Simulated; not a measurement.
**Ni4N: which magnetic order is lowest**

Aim: find out whether Ni4N carries moments, and which collinear order costs least.

Program: an electronic-structure code. Level of theory: PBEsol; plane-wave spin-polarised DFT, collinear, default PAW files, self-consistent single point. Results are calculated unless marked as measured.

In doubt: warnings of the run leave room for a lower electronic state (steps 4, 5), so energies may not be the lowest and differences between runs may mislead.

## 1. Set-up

The structure is cubic, space group Pm-3m (No. 221). The conventional cell has a = 3.715 Å, b = 3.715 Å, c = 3.715 Å, α = 90.00°, β = 90.00°, γ = 90.00°. Nearest to Ni lie 12 Ni at 2.63 Å. Nearest to Ni lie 2 N at 1.86 Å. Nearest to N lie 6 Ni at 1.86 Å. Farther neighbours and most contacts between anions are not listed.

## 2. Start 1: ferro ++++

The first start has every moment pointing the same way.

Input file input.yaml:

```yaml
crystal:
  lattice:
    - [3.715139, 0.0, 0.0]
    - [0.0, 3.715139, 0.0]
    - [0.0, 0.0, 3.715139]
  atoms:
    - { symbol: Ni, position: [0.0, 0.0, 0.0], spin: 1.0 }
    - { symbol: Ni, position: [0.5, 0.5, 0.0], spin: 1.0 }
    - { symbol: Ni, position: [0.5, 0.0, 0.5], spin: 1.0 }
    - { symbol: Ni, position: [0.0, 0.5, 0.5], spin: 1.0 }
    - { symbol: "N", position: [0.5, 0.5, 0.5] }
magnetization:
  spin_polarized: true
kpoints:
  mp_grid: { grid: [12, 12, 12] }
hamiltonian:
  xc: pbesol
scf:
  occupations: { method: fermi_dirac, width: 0.1 }
checkpoint:
  write: ground.run
  compress: false
  write_wavefunctions: false
  write_every: 100000
```

Run with:

```bash
> dft run input.yaml --threads 4 --pin off --max-ram 8192MiB --backend cpu --events-out ev --progress --plain --runs-dir out
```

Numbers of over 12 decimals in the logs are rounded to 6 here.

Output:

```text
Engine: dft, x86_64-unknown-linux-gnu
Pseudopotentials: kind: paw
Pseudopotential: Ni, paw, valence charge 18, recommended cutoff 420 eV (normal), Ni.paw
Pseudopotential: N, paw, valence charge 5, recommended cutoff 420 eV (normal), N.paw
Functional definition: PBEsol
  exchange = pbesol_x
  correlation = pbesol_c
Crystal: 5 atoms, lattice volume = 51.277 Å³
Basis set: ecut = 420 eV, 1021 PW (Γ)
Bands: 49, of which v1, the nominal top of the filled ones, is band 39 counted from 1 (38 counted from 0)
Symmetry: 48 space group operations
Space group: Pm-3m (ITA 221), of the structure as read, at distance tolerance 3.7e-5 Å
Magnetic group: BNS 221.92 (UNI 1594), of the structure as read, at distance tolerance 3.7e-5 Å
k-points: 84 of 1728
Non-local potential: Ni, projectors of the file, l = 0: 3, l = 1: 2, l = 2: 3, l = 3: 1
Non-local potential: N, projectors of the file, l = 0: 2, l = 1: 2, l = 2: 1
PAW form: soft (Blöchl's): semilocal exchange-correlation on the pseudo side does not see the compensation charge
PAW frozen core: Ni, regenerated for the run's functional, and the local potential with it (the file was generated under x = pbe(κ = 0.804, μ = 0.219515), c = pbe(β = 0.066725))
PAW frozen core: N, regenerated for the run's functional, and the local potential with it (the file was generated under x = pbe(κ = 0.804, μ = 0.219515), c = pbe(β = 0.066725))
PAW one-centre angular grid: Ni, 590 points (default); XC on 64 Gauss nodes
PAW one-centre angular grid: N, 110 points (default); XC on 64 Gauss nodes
Initial density: superposition of atomic densities (chi_scale 0.1, normalization cell, long waves kept (reshape's long-wave potential 0.02 eV rms))
Starting moments: Σ|m| = 4 μB on 4 of 5 sites
Initial wavefunctions: pseudopotential atomic-orbital guess
Functional: x = pbesol(κ = 0.804, μ = 0.123457), c = pbesol(β = 0.046)
SCF iter   1: F=—  HF=-23592.392330 eV  |F-HF|=—  |Δ(HF+E_count)|=         —  Δρ=7.60e-2 (↑6.07e-2 ↓7.60e-2)  dr2=3.10e0  dr2_m=1.10e0  M=2.205 μB ∫|m|=2.323 μB  β_m=0.30  ethr=3.10e-3  ⟨swp⟩=5.7  Hψ=25880  notcnv=0  defer=106
Mixer restart at iter 1: flushing history
preconditioner: auto → Kerker (q_TF=auto, 2.920 Å⁻¹)  [metal: Δε(μ)=0.002 eV  Ē_g=9.328 eV  σ=0.100 eV  W_gap=0.00  n_scr=18 (ndim 8)  ℏωp=34.8 eV  f_vac=0.000  D(μ)=8.23/eV (n_scr^D=146)]
spin=Collinear: Kerker preconditioning applied to the charge; magnetization (m = ρ↑ − ρ↓) channel mixes plain (no charge-response kernel on spin).
SCF iter   2: F=—  HF=-23594.176287 eV  |F-HF|=—  |Δ(HF+E_count)|=    1.78e0  Δρ=6.22e-2 (↑3.52e-2 ↓6.22e-2)  dr2=7.95e-1  dr2_m=7.80e-1  M=2.045 μB ∫|m|=2.164 μB  β_m=0.46  ethr=3.10e-3  ⟨swp⟩=2.2  Hψ=11942  notcnv=0  defer=349
SCF iter   3: F=—  HF=-23596.706383 eV  |F-HF|=—  |Δ(HF+E_count)|=    2.53e0  Δρ=4.30e-2 (↑2.37e-2 ↓4.30e-2)  dr2=5.86e-1  dr2_m=3.86e-1  M=1.839 μB ∫|m|=1.956 μB  β_m=0.48  ethr=1.03e-3  ⟨swp⟩=2.7  Hψ=12811  notcnv=0  defer=358
SCF iter   4: F=—  HF=-23598.176279 eV  |F-HF|=—  |Δ(HF+E_count)|=    1.47e0  Δρ=2.85e-2 (↑9.28e-3 ↓2.85e-2)  dr2=3.02e-1  dr2_m=9.96e-2  M=1.635 μB ∫|m|=1.750 μB  β_m=0.66  ethr=7.61e-4  ⟨swp⟩=3.0  Hψ=14740  notcnv=0  defer=393
SCF iter   5: F=—  HF=-23598.257801 eV  |F-HF|=—  |Δ(HF+E_count)|=   8.15e-2  Δρ=1.88e-2 (↑3.78e-3 ↓1.88e-2)  dr2=1.61e-1  dr2_m=3.90e-2  M=1.466 μB ∫|m|=1.576 μB  β_m=0.66  ethr=3.92e-4  ⟨swp⟩=2.1  Hψ=13405  notcnv=0  defer=404
SCF iter   6: F=—  HF=-23598.240257 eV  |F-HF|=—  |Δ(HF+E_count)|=   1.75e-2  Δρ=1.07e-2 (↑6.25e-3 ↓1.07e-2)  dr2=8.95e-2  dr2_m=6.62e-3  M=1.456 μB ∫|m|=1.564 μB  β_m=0.69  ethr=2.09e-4  ⟨swp⟩=2.0  Hψ=12985  notcnv=0  defer=414
SCF iter   7: F=—  HF=-23598.234746 eV  |F-HF|=—  |Δ(HF+E_count)|=   5.51e-3  Δρ=1.79e-3 (↑1.79e-3 ↓1.05e-3)  dr2=2.91e-3  dr2_m=1.83e-4  M=1.410 μB ∫|m|=1.514 μB  β_m=0.79  ethr=1.16e-4  ⟨swp⟩=2.0  Hψ=11731  notcnv=0  defer=416
SCF iter   8: F=—  HF=-23598.235931 eV  |F-HF|=—  |Δ(HF+E_count)|=   1.18e-3  Δρ=1.99e-3 (↑1.17e-3 ↓1.99e-3)  dr2=2.22e-3  dr2_m=4.99e-4  M=1.381 μB ∫|m|=1.484 μB  β_m=0.89  ethr=3.78e-6  ⟨swp⟩=2.0  Hψ=9639  notcnv=0  defer=416
SCF iter   9: F=—  HF=-23598.236267 eV  |F-HF|=—  |Δ(HF+E_count)|=   3.36e-4  Δρ=1.03e-3 (↑6.29e-4 ↓1.03e-3)  dr2=8.30e-4  dr2_m=3.79e-5  M=1.369 μB ∫|m|=1.470 μB  β_m=0.95  ethr=2.88e-6  ⟨swp⟩=2.0  Hψ=9727  notcnv=0  defer=415
SCF iter  10: F=—  HF=-23598.236394 eV  |F-HF|=—  |Δ(HF+E_count)|=   1.28e-4  Δρ=7.15e-4 (↑2.48e-4 ↓7.15e-4)  dr2=2.84e-4  dr2_m=2.90e-5  M=1.374 μB ∫|m|=1.474 μB  β_m=0.95  ethr=1.08e-6  ⟨swp⟩=2.1  Hψ=11228  notcnv=0  defer=410
SCF iter  11: F=—  HF=-23598.236381 eV  |F-HF|=—  |Δ(HF+E_count)|=   1.38e-5  Δρ=3.26e-5 (↑3.26e-5 ↓3.02e-5)  dr2=1.66e-7  dr2_m=3.32e-7  M=1.375 μB ∫|m|=1.475 μB  β_m=0.98  ethr=3.69e-7  ⟨swp⟩=2.0  Hψ=10296  notcnv=0  defer=410
SCF iter  12: F=—  HF=-23598.236381 eV  |F-HF|=—  |Δ(HF+E_count)|=   6.03e-7  Δρ=6.87e-5 (↑2.67e-5 ↓6.87e-5)  dr2=2.72e-6  dr2_m=2.67e-7  M=1.375 μB ∫|m|=1.475 μB  β_m=0.98  ethr=2.16e-10  ⟨swp⟩=2.4  Hψ=15303  notcnv=0  defer=409
SCF iter  13: F=—  HF=-23598.236381 eV  |F-HF|=—  |Δ(HF+E_count)|=   5.04e-7  Δρ=2.10e-5 (↑1.37e-5 ↓2.10e-5)  dr2=4.71e-7  dr2_m=3.47e-8  M=1.374 μB ∫|m|=1.474 μB  β_m=0.83  ethr=2.16e-10  ⟨swp⟩=2.1  Hψ=14974  notcnv=0  defer=410
SCF iter  14: F=—  HF=-23598.236381 eV  |F-HF|=—  |Δ(HF+E_count)|=   2.16e-8  Δρ=9.03e-6 (↑7.18e-6 ↓9.03e-6)  dr2=8.92e-8  dr2_m=5.99e-10  M=1.374 μB ∫|m|=1.474 μB  β_m=0.73  ethr=2.16e-10  ⟨swp⟩=2.0  Hψ=10576  notcnv=0  defer=410
SCF iter  15: F=-23598.236381 eV  HF=-23598.236381 eV  |F-HF|=1.46e-8  |Δ(HF+E_count)|=   1.76e-8  Δρ=4.82e-6 (↑2.21e-6 ↓4.82e-6)  dr2=1.66e-8  dr2_m=1.79e-9  M=1.374 μB ∫|m|=1.474 μB  ethr=1.16e-10  ⟨swp⟩=1.0  Hψ=20001  notcnv=0
SCF 1 converged in 15 iterations: F = -23598.236381 eV  dr2 = 1.66e-8
  greatest PAW one-centre occupation: 1.001 electrons in one spin orbital (limit 2), on the Ni atom at site 0 (counted from 0), in its partial waves of l = 1
SCF converged after 15 iterations
Magnetization: 1.3741 μB (39.1871 up, 37.8129 down)
Absolute magnetization: 1.4749 μB (∫|ρ↑−ρ↓|, with the PAW one-centre terms)
Spin contamination: 0.0368 ħ² per cell (⟨S²⟩ above its minimum at these occupations)
Per-site moments (μB) at R_I (Å): [(0.663894, 1.083637), (0.233886, 0.76624741875), (0.233886, 0.76624741875), (0.233886, 0.76624741875), (0.025477, 0.76624741875)]
Free energy (F): -23598.236381 eV
Harris-Foulkes:  -23598.236381 eV  (|F-HF|=1.46e-8)
Internal energy: -23597.980290 eV  (E = F + TS)
E sigma→0 (E₀):  -23598.108335 eV
Entropy (-TS):   -0.256091 eV (-51.218 meV/atom)
Fermi energy:    16.615943 eV
--- Per-component energies (eV) ---
  E_band       = -1208.514156
  E_kinetic    = 1261.026531
  E_local      = -14615.139752  (includes V_loc(G=0)·N_el)
  E_nonlocal   = 2604.234173
  E_hartree    = 6089.417879
  E_xc         = -395.216304
  E_vxc        = -510.449022  (∫ρ·V_xc dr)
  E_paw        = -6510.148096  (= ΣΔE_a)
  E_vpaw       = -2127.014389  (= ΣTr[D̂ρ^β])
  E_aug_tail   = 0.002222  (compensation charges beyond the density's cutoff)
  E_ewald      = -12032.974198
  E_core_change = 0.817254  (= ΣΔE_core)
  E_smearing   = -0.256091  (= −TS)
  E_closure    = -0.000000  (closes the sum)
  Σ components = -23598.236381   (vs F -23598.236381, Δ=0.00e0)
```

Run time: 8.6 s. Hardware: 4 threads of Intel Xeon Platinum 8375C at 2.90GHz (Ice Lake), shared host; peak memory 0.82 GiB.

Site moment by atom:

```
atom  site moment (μB)
 Ni1             0.664
 Ni2             0.234
 Ni3             0.234
 Ni4             0.234
  N5             0.025
```

The run ends ferromagnetic, with moments up to 0.664 μB.

## 3. Order 2, typed as antiferro ++−−

Opposed moments come next; the k mesh has the same density, so that energies compare.

input.yaml, the sections that differ from step 2:

```yaml
crystal:
  lattice:
    - [3.715139, 0.0, 0.0]
    - [0.0, 3.715139, 0.0]
    - [0.0, 0.0, 3.715139]
  atoms:
    - { symbol: Ni, position: [0.0, 0.0, 0.0], spin: 1.0 }
    - { symbol: Ni, position: [0.5, 0.5, 0.0], spin: 1.0 }
    - { symbol: Ni, position: [0.5, 0.0, 0.5], spin: -1.0 }
    - { symbol: Ni, position: [0.0, 0.5, 0.5], spin: -1.0 }
    - { symbol: "N", position: [0.5, 0.5, 0.5] }
# magnetization, kpoints, hamiltonian, scf, checkpoint: as in step 2
```

Output:

```text
[...]
Crystal: 5 atoms, lattice volume = 51.277 Å³
Basis set: ecut = 420 eV, 1021 PW (Γ)
Bands: 49, of which v1, the nominal top of the filled ones, is band 39 counted from 1 (38 counted from 0)
Symmetry: 16 space group operations
[...]
k-points: 196 of 1728
[...]
Starting moments: Σ|m| = 4 μB on 4 of 5 sites
Starting magnetic order: compensated ferrimagnet; no operation exchanges its spin sublattices
[...]
SCF iter   1: F=—  HF=-23592.401893 eV  |F-HF|=—  |Δ(HF+E_count)|=         —  Δρ=1.08e-1 (↑7.59e-2 ↓1.08e-1)  dr2=3.24e0  dr2_m=2.93e0  M=0.015 μB ∫|m|=1.479 μB  β_m=0.30  ethr=3.10e-3  ⟨swp⟩=5.1  Hψ=59687  notcnv=0  defer=575
[...]
SCF iter  19: F=-23598.236381 eV  HF=-23598.236381 eV  |F-HF|=5.61e-9  |Δ(HF+E_count)|=   3.01e-9  Δρ=2.52e-6 (↑1.08e-6 ↓2.52e-6)  dr2=5.83e-9  dr2_m=2.98e-10  M=1.374 μB ∫|m|=1.474 μB  ethr=5.98e-11  ⟨swp⟩=2.0  Hψ=26637  notcnv=0
SCF 1 converged in 19 iterations: F = -23598.236381 eV  dr2 = 5.83e-9
[...]
WARN: the starting moments were not kept: 2 of 4 ended reversed and 2 kept their direction, counting a site from 0.1 of the cell's largest site moment. The largest reversed, site 3 (counted from 0, in the order of the report's site_moments_mub), started with -1.0 μB and closes at +2.3e-1 μB in its sphere. The starting moments cancel, and the net magnetisation is 1.4e0 μB in size, over 0.1 of its absolute magnetisatio [...]
SCF converged after 19 iterations
Magnetization: 1.3741 μB (39.1870 up, 37.8130 down)
Absolute magnetization: 1.4749 μB (∫|ρ↑−ρ↓|, with the PAW one-centre terms)
[...]
Per-site moments (μB) at R_I (Å): [(0.663877, 1.083637), (0.233880, 0.76624741875), (0.233884, 0.76624741875), (0.233884, 0.76624741875), (0.025476, 0.76624741875)]
Free energy (F): -23598.236381 eV
[...]
Internal energy: -23597.980290 eV  (E = F + TS)
E sigma→0 (E₀):  -23598.108335 eV
Entropy (-TS):   -0.256091 eV (-51.218 meV/atom)
Fermi energy:    16.615964 eV
[...]
```

It took 21 s on 4 threads; peak memory 1.1 GiB.

Site moment by atom:

```
atom  site moment (μB)
 Ni1             0.664
 Ni2             0.234
 Ni3             0.234
 Ni4             0.234
  N5             0.025
```

The run ends ferromagnetic, with moments up to 0.664 μB; some typed moments turned over.

## 4. Start 3: antiferro q=(0,0,1/2) +−−++−−+

Wavevectors q are in fractions of the reciprocal vectors of the first cell as typed.

This order needs a doubled cell of 10 atoms.

input.yaml, the sections that differ from step 3:

```yaml
crystal:
  lattice:
    - [3.715139, 0.0, 0.0]
    - [0.0, 3.715139, 0.0]
    - [0.0, 0.0, 7.430278]
  atoms:
    - { symbol: Ni, position: [0.0, 0.0, 0.0], spin: 1.0 }
    - { symbol: Ni, position: [0.0, 0.0, 0.5], spin: -1.0 }
    - { symbol: Ni, position: [0.5, 0.5, 0.0], spin: -1.0 }
    - { symbol: Ni, position: [0.5, 0.5, 0.5], spin: 1.0 }
    - { symbol: Ni, position: [0.5, 0.0, 0.25], spin: 1.0 }
    - { symbol: Ni, position: [0.5, 0.0, 0.75], spin: -1.0 }
    - { symbol: Ni, position: [0.0, 0.5, 0.25], spin: -1.0 }
    - { symbol: Ni, position: [0.0, 0.5, 0.75], spin: 1.0 }
    - { symbol: "N", position: [0.5, 0.5, 0.25] }
    - { symbol: "N", position: [0.5, 0.5, 0.75] }
kpoints:
  mp_grid: { grid: [12, 12, 6] }
# magnetization, hamiltonian, scf, checkpoint: as in step 3
```

Output:

```text
[...]
Crystal: 10 atoms, lattice volume = 102.555 Å³
Basis set: ecut = 420 eV, 2041 PW (Γ)
Bands: 98, of which v1, the nominal top of the filled ones, is band 77 counted from 1 (76 counted from 0)
Symmetry: 8 space group operations
[...]
k-points: 112 of 864 (time reversal used)
[...]
Starting moments: Σ|m| = 8 μB on 8 of 10 sites
[...]
Free energy (F): -47196.433441 eV
[...]
Internal energy: -47195.868533 eV  (E = F + TS)
E sigma→0 (E₀):  -47196.150987 eV
Entropy (-TS):   -0.564908 eV (-56.491 meV/atom)
Fermi energy:    16.583033 eV
[...]
[key lines of the parts left out:]
SCF converged after 18 iterations
Magnetization: 0.0000 μB (77.0000 up, 77.0000 down)
```

Elapsed: 92 s, on 4 threads; peak memory 1.9 GiB; 6 min of CPU time.

Site moment by atom:

```csv
atom,site moment (μB)
Ni1,0.387
Ni2,-0.387
Ni3,0.089
Ni4,-0.089
Ni5,0.000
Ni6,0.000
Ni7,0.000
Ni8,0.000
N9,0.000
N10,0.000
```

The run ends antiferromagnetic, with moments up to 0.387 μB; some typed moments fell under 0.15 μB, 3.93 meV an atom above the first run in free energy.

## 5. Start 4: antiferro q=(0,0,1/2) +−+−+−−+

A self-consistent run from these starting moments shows which magnetic state they lead to.

This order needs a doubled cell of 10 atoms.

input.yaml, as its differences from that of step 4:

```diff
@@ -8,4 +8,4 @@
     - { symbol: Ni, position: [0.0, 0.0, 0.5], spin: -1.0 }
-    - { symbol: Ni, position: [0.5, 0.5, 0.0], spin: -1.0 }
-    - { symbol: Ni, position: [0.5, 0.5, 0.5], spin: 1.0 }
+    - { symbol: Ni, position: [0.5, 0.5, 0.0], spin: 1.0 }
+    - { symbol: Ni, position: [0.5, 0.5, 0.5], spin: -1.0 }
     - { symbol: Ni, position: [0.5, 0.0, 0.25], spin: 1.0 }
```

Output:

```text
[...]
Crystal: 10 atoms, lattice volume = 102.555 Å³
Basis set: ecut = 420 eV, 2041 PW (Γ)
Bands: 98, of which v1, the nominal top of the filled ones, is band 77 counted from 1 (76 counted from 0)
[... 1 set-up line as in the run before ...]
[...]
k-points: 112 of 864 (time reversal used)
[...]
Starting moments: Σ|m| = 8 μB on 8 of 10 sites
[...]
Free energy (F): -47196.433441 eV
[...]
Internal energy: -47195.868535 eV  (E = F + TS)
E sigma→0 (E₀):  -47196.150988 eV
Entropy (-TS):   -0.564906 eV (-56.491 meV/atom)
Fermi energy:    16.583037 eV
[...]
[key lines of the parts left out:]
SCF converged after 17 iterations
Magnetization: 0.0000 μB (77.0000 up, 77.0000 down)
```

Elapsed: 84 s, on 4 threads; peak memory 1.9 GiB; 5.4 min of CPU time.

The run ends antiferromagnetic, with moments up to 0.387 μB; some typed moments fell under 0.15 μB, 3.93 meV an atom above the first run in free energy.

## 6. The states side by side

Lowest of the starts tried; no proof of the ground state; «order kept» is no where a typed moment turned over or fell under 0.15 μB. Ranking, by row:

```
                   typed order        final state  order kept  energy over the lowest (meV an atom)  energy (meV a magnetic atom)  largest moment (μB)  net moment (μB a cell)  atoms
                antiferro ++--      ferromagnetic          no                                     0                             0                0.664                   1.374      5
                    ferro ++++      ferromagnetic         yes                                     0                             0                0.664                   1.374      5
antiferro q=(0,0,1/2) +-+-+--+  antiferromagnetic          no                                 3.932                         4.915                0.387                       0     10
antiferro q=(0,0,1/2) +--++--+  antiferromagnetic          no                                 3.932                         4.915                0.387                       0     10
```

## 7. Summary of results

```
lowest state found                : ferromagnetic (typed antiferro ++−−)
largest site moment in that state : 0.664 μB
net moment a cell in that state   : 1.37 μB
next state                        : antiferromagnetic, 4.92 meV a magnetic atom higher
```

**Reading.** Of the runs that finished, the ferromagnetic state from the start «antiferro ++−−» lies lowest, with moments up to 0.664 μB, 4.9 meV a magnetic atom below the next, an antiferromagnetic state. 3 of 4 starts lost or turned typed moments, so their energies belong to the state reached, not the one typed. These are free energies at a smearing of 0.1 eV; extrapolated to zero width the step to the next state is 8.21 meV a magnetic atom.

To bear in mind: Only free energies at a smearing of 0.1 eV are compared; with states at the Fermi level the differences shift at zero width. Only 2 distinct end states were reached, which is no proof of the ground state: further patterns and wavevectors are not in the ranking. The cell is a computed entry of a database, at its computed volume; whether it is the phase that this substance takes at low temperature was not checked, so the results belong to this structure alone.

[Logs and program files are shortened in this print: banners, set-up blocks, solver, clock and traceback lines can be left out without a mark of their own.]

[Logs are printed without paths, hosts, clocks, repeated set-up lines and the standing remarks that a program may print on its own settings, such as how far it seeks lower states.]

[Hosts, paths, dates, database ids (printed as entryN), source tags and the programs' standing remarks are cut or masked in the printed files.]

[Where a cell is said to come from a database of computed structures, the database is the Materials Project.]
